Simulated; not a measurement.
# CsHS (I4/m): G0W0 against the exchange fraction of its start, part 2 of 2

Wanted: the sensitivity of G0W0 for CsHS (I4/m) to the exact-exchange fraction.

G0W0 on a series of starts, plane waves, PAW. Known limits of the many-body steps: not at the basis limit; no spin-orbit coupling; coarse k mesh.

So far. Step 5 (Start PBE with 50 % exact exchange): Against the run with 2×2×2 mesh, 1064 empty bands, screening to 130 eV, PAW set soft_1 files on PBE with 35 % exact exchange, the gap moves by +0.34 eV, while the start moved by +1.13 eV.

In doubt: masses and optical values from hybrid runs of this build are listed as unsure, which bears on the screening that GW takes from such a start.

### 6. Start PBE with 75 % exact exchange

This step: G0W0 on PBE with a share 0.75 of exact exchange, plane waves, PAW; PAW set soft_1.

Input file input.yaml:

```yaml
crystal:
  lattice:
    - [-4.154961405, 4.154961405, 4.58144418]
    - [4.154961405, -4.154961405, 4.58144418]
    - [4.154961405, 4.154961405, -4.58144418]
  atoms:
    - { symbol: Cs, position: [0.25, 0.75, 0.5] }
    - { symbol: Cs, position: [0.26720894, 0.26720894, 0.0] }
    - { symbol: Cs, position: [0.73279106, 0.73279106, 0.0] }
    - { symbol: Cs, position: [0.75, 0.25, 0.5] }
    - { symbol: H, position: [0.08607895, 0.24183836, 0.3279173] }
    - { symbol: H, position: [0.24183836, 0.91392105, 0.15575941] }
    - { symbol: H, position: [0.75816164, 0.08607895, 0.84424059] }
    - { symbol: H, position: [0.91392105, 0.75816164, 0.6720827] }
    - { symbol: S, position: [0.24180129, 0.7513229, 0.99312419] }
    - { symbol: S, position: [0.2486771, 0.24180129, 0.49047839] }
    - { symbol: S, position: [0.7513229, 0.75819871, 0.50952161] }
    - { symbol: S, position: [0.75819871, 0.2486771, 0.00687581] }
kpoints:
  mp_grid: { grid: [2, 2, 2] }
hamiltonian:
  xc: { exchange: pbe, correlation: pbe, exx: { coeff: 0.75 } }
  pseudopotentials: { kind: paw, paw: { folder: soft_1 } }
scf:
  occupations: { method: fixed }
gw:
  n_empty_bands: 1064
  ecut_chi: 130.0
  qp_bands: [v4, c4]
  qp_kpoints: band_edges
  screening: { model: contour_deformation }
```

The run is started by

```console
> dft run input.yaml --threads 2 --pin off --max-ram 92160MiB --backend cuda --events-out ev --progress --plain --runs-dir out --devices 1 --max-vram 13GiB
```

Numbers of over 12 decimals in the logs are rounded to 6 here.

The log of the run:

```text
GPUs: using 1 of 1 available (devices: 1).
[...]
GPU FFT provider: cuFFT
GPU libraries: cuBLAS 13.8.2, cuFFT 12.4.0, cuSOLVER 12.3.4
Crystal: 12 atoms, lattice volume = 316.371 Å³
Basis set: ecut = 420 eV, 6211 PW (Γ)
Bands: 44, of which v1, the nominal top of the filled ones, is band 32 counted from 1 (31 counted from 0)
Symmetry: 8 space group operations
[...]
k-points: 4 of 8
[...]
0    35      9.3464    -4.6299    -2.7782    -6.7501  0.9029     8.6898     8.6883  root
     0    36      9.7961    -3.7267    -2.7100    -5.7820  0.9044     9.1428     9.1414  root
[...]
3    33     10.5986    -4.3718    -2.7219    -6.4330  0.8967     9.9395     9.9380  root
     3    34     10.6885    -3.9680    -2.8212    -6.0754  0.9017     9.9764     9.9746  root
     3    35     10.8042    -3.8877    -2.8201    -5.9875  0.9015    10.0858    10.0839  root
     3    36     10.9128    -3.8034    -2.8212    -5.8975  0.9015    10.1876    10.1857  root
[key lines of the parts left out:]
Free energy (F): -26423.560068 eV
Fermi energy:    0.083565 eV
```

It took 91 s on 1 × NVIDIA H100 80GB HBM3 (shared by 6 runs) with 2 threads of AMD EPYC 7R13 (Zen 3), shared host; peak memory 2.3 GiB; 1.7 min of CPU time.

Numbers from this step:

| Property | Result |
| --- | --- |
| bands summed | 1096 |
| RPA ε∞ on this mesh (eigenvalues) | 2.106, 2.130, 2.130 |
| plane waves in the screening matrix | 1041 |
| G0W0 gap on the mesh | 7.349 eV |
| k of the valence top | 0, 0, 0 |
| k of the conduction bottom | 0, 0, 0 |
| starting gap on the mesh | 9.094 eV |
| least direct G0W0 gap on the computed points | 7.349 eV |

Against the run with 2×2×2 mesh, 1064 empty bands, screening to 130 eV, PAW set soft_1 files on PBE with 50 % exact exchange, the gap moves by +0.48 eV, while the start moved by +1.90 eV.

### 7. Start PBE with 90 % exact exchange

This step: G0W0 on PBE with a share 0.9 of exact exchange, plane waves, PAW; PAW set soft_1.

input.yaml: that of step 6 with these lines changed.

```diff
@@ -21,3 +21,3 @@
 hamiltonian:
-  xc: { exchange: pbe, correlation: pbe, exx: { coeff: 0.75 } }
+  xc: { exchange: pbe, correlation: pbe, exx: { coeff: 0.9 } }
   pseudopotentials: { kind: paw, paw: { folder: soft_1 } }
```

The log of the run:

```text
GPUs: using 1 of 1 available (devices: 1).
[...]
GPU FFT provider: cuFFT
GPU libraries: cuBLAS 13.8.2, cuFFT 12.4.0, cuSOLVER 12.3.4
Crystal: 12 atoms, lattice volume = 316.371 Å³
Basis set: ecut = 420 eV, 6211 PW (Γ)
Bands: 44, of which v1, the nominal top of the filled ones, is band 32 counted from 1 (31 counted from 0)
Symmetry: 8 space group operations
[...]
k-points: 4 of 8
[...]
0    35      9.7687    -4.8165    -2.7027    -6.5622  0.9104     8.8142     8.8116  root
     0    36     10.1900    -3.6611    -2.5944    -5.3328  0.9129     9.2696     9.2673  root
[...]
3    33     11.0510    -4.2664    -2.5995    -5.8954  0.9063    10.0832    10.0805  root
     3    34     11.1277    -3.8944    -2.6926    -5.5596  0.9105    10.1034    10.1002  root
     3    35     11.2373    -3.8019    -2.6920    -5.4680  0.9103    10.2145    10.2114  root
     3    36     11.3483    -3.7211    -2.6921    -5.3775  0.9104    10.3158    10.3125  root
[key lines of the parts left out:]
Free energy (F): -26435.558131 eV
Fermi energy:    -0.652918 eV
```

Wall time 99 s (1 × NVIDIA H100 80GB HBM3 (shared by 6 runs) with 2 threads); peak memory 2.3 GiB.

This step gave:

- bands summed: 1096
- RPA ε∞ on this mesh (eigenvalues): 2.005, 2.026, 2.026
- plane waves in the screening matrix: 1041
- G0W0 gap on the mesh: 7.597 eV
- k of the valence top: 0, 0, 0
- k of the conduction bottom: 0, 0, 0
- starting gap on the mesh: 10.24 eV
- least direct G0W0 gap on the computed points: 7.597 eV

Against the run with 2×2×2 mesh, 1064 empty bands, screening to 130 eV, PAW set soft_1 files on PBE with 75 % exact exchange, the gap moves by +0.25 eV, while the start moved by +1.15 eV.

### 8. Start Hartree-Fock

This step: G0W0 on Hartree-Fock, plane waves, PAW; PAW set soft_1.

input.yaml: that of step 7 with these lines changed.

```diff
@@ -21,3 +21,3 @@
 hamiltonian:
-  xc: { exchange: pbe, correlation: pbe, exx: { coeff: 0.9 } }
+  xc: hf
   pseudopotentials: { kind: paw, paw: { folder: soft_1 } }
```

The log of the run:

```text
GPUs: using 1 of 1 available (devices: 1).
[...]
GPU FFT provider: cuFFT
GPU libraries: cuBLAS 13.8.2, cuFFT 12.4.0, cuSOLVER 12.3.4
Crystal: 12 atoms, lattice volume = 316.371 Å³
Basis set: ecut = 420 eV, 6211 PW (Γ)
Bands: 44, of which v1, the nominal top of the filled ones, is band 32 counted from 1 (31 counted from 0)
Symmetry: 8 space group operations
[...]
k-points: 4 of 8
[...]
0    35     11.4887    -4.8811    -2.5328    -4.9251  0.9155     9.0146     9.0000  root
     0    36     11.8364    -3.6509    -2.4191    -3.6793  0.9183     9.4589     9.4457  root
[...]
3    33     12.6791    -4.2636    -2.4177    -4.2931  0.9123    10.3046    10.2910  root
     3    34     12.7378    -3.8860    -2.5053    -3.9036  0.9162    10.2655    10.2501  root
     3    35     12.8556    -3.7879    -2.5056    -3.8055  0.9161    10.3830    10.3676  root
     3    36     12.9556    -3.7092    -2.5043    -3.7254  0.9160    10.4831    10.4675  root
[key lines of the parts left out:]
Free energy (F): -26048.454126 eV
Fermi energy:    0.139962 eV
```

Run time: 1.7 min. Hardware: 1 × NVIDIA H100 80GB HBM3 (shared by 6 runs) with 2 threads; peak memory 2.3 GiB.

This step gave:

- bands summed: 1096
- RPA ε∞ on this mesh (eigenvalues): 1.940, 1.958, 1.958
- plane waves in the screening matrix: 1041
- G0W0 gap on the mesh: 7.722 eV
- k of the valence top: 0, 0, 0
- k of the conduction bottom: 0, 0, 0
- starting gap on the mesh: 11.07 eV
- least direct G0W0 gap on the computed points: 7.722 eV

Against the run with 2×2×2 mesh, 1064 empty bands, screening to 130 eV, PAW set soft_1 files on PBE with 90 % exact exchange, the gap moves by +0.13 eV, while the start moved by +0.83 eV.

### 9. The series

All with 2×2×2 mesh, 1064 empty bands, screening to 130 eV, PAW set soft_1 files. The hybrids mix exact exchange into PBE; the row at zero is PBE, and that at one is Hartree-Fock, without correlation. Times are wall times on 1 × NVIDIA H100 80GB HBM3 (shared by 6 runs) with 2 threads of AMD EPYC 7R13 (Zen 3), shared host, good to a factor of about two.

| exact-exchange fraction | starting gap (eV) | G0W0 gap (eV) | shift (eV) | mean RPA ε∞ | time |
| --- | --- | --- | --- | --- | --- |
| 0 | 3.50 | 5.44 | +1.94 | 3.35 | 39 s |
| 0.3 | 5.70 | 6.39 | +0.69 | 2.62 | 90 s |
| 0.35 | 6.07 | 6.52 | +0.45 | 2.55 | 86 s |
| 0.5 | 7.20 | 6.87 | −0.33 | 2.35 | 92 s |
| 0.75 | 9.09 | 7.35 | −1.75 | 2.12 | 91 s |
| 0.9 | 10.24 | 7.60 | −2.64 | 2.02 | 99 s |
| 1 | 11.07 | 7.72 | −3.35 | 1.95 | 1.7 min |

The parts of the quasiparticle energy at the two band edges (eV; QP = start + Σx + Σc − Vxc):

| run | edge | start | Σx | Σc | Vxc | Z | QP |
| --- | --- | --- | --- | --- | --- | --- | --- |
| PBE | valence top | 3.61 | -17.63 | 2.16 | -14.15 | 0.76 | 2.28 |
| PBE | conduction bottom | 7.17 | -5.42 | -3.60 | -9.57 | 0.82 | 7.72 |
| Hartree-Fock | valence top | 0.14 | -17.66 | 1.08 | -17.61 | 0.89 | 1.17 |
| Hartree-Fock | conduction bottom | 11.21 | -4.17 | -2.35 | -4.20 | 0.92 | 8.89 |

For a hybrid start, Vxc holds its share of exact exchange. Where G0W0 reorders the edges (PBE), the two states listed lie further apart at the start than the starting gap.

### 10. Summary of results

```yaml
pbe: start 3.50 eV, G0W0 5.44 eV
pbe_with_30_exact_exchange: start 5.70 eV, G0W0 6.39 eV
pbe_with_35_exact_exchange: start 6.07 eV, G0W0 6.52 eV
pbe_with_50_exact_exchange: start 7.20 eV, G0W0 6.87 eV
pbe_with_75_exact_exchange: start 9.09 eV, G0W0 7.35 eV
pbe_with_90_exact_exchange: start 10.24 eV, G0W0 7.60 eV
hartree_fock: start 11.07 eV, G0W0 7.72 eV
known_limits: not at the basis limit; no spin-orbit coupling; coarse k mesh
```

From 0 to 1 the starting gap changes by +7.58 eV and the G0W0 gap by +2.28 eV, while the mean ε∞ goes from 3.35 to 1.95. The correction changes sign near 0.44, where start and G0W0 agree at about 6.72 eV; one over ε∞ there is 0.41. Bands and cutoff are finite, so the gap is not at the basis limit. The miss can reach some tenths of an eV and take either sign; the mesh is an error of its own. The 2×2×2 mesh is coarse for this cell (its supercell is 15 Å along the shortest edge). The RPA ε∞ on it, from the PBE start, is 3.28 and 3.39; such meshes misread the long-range screening, most where the gap is narrow. The program warns that the mesh is coarse for exact exchange, which bears on the hybrid start's gap. The many-body steps are scalar-relativistic: spin-orbit coupling is not in them.

[Paths, hosts, dates, memory and timing lines, banners, echoed tables and standing remarks are left out of the program output.]

[Logs are printed without paths, hosts, clocks, repeated set-up lines and the standing remarks that a program may print on its own settings, such as how far it seeks lower states.]

[Runs of the session that timed out or met a known fault of the program may be left out.]

[Cells called generated may have been cut or substituted from an entry of the Crystallography Open Database or the Materials Project.]

[Hosts, paths, dates, database ids (printed as entryN), source tags and the programs' standing remarks are cut or masked in the printed files.]
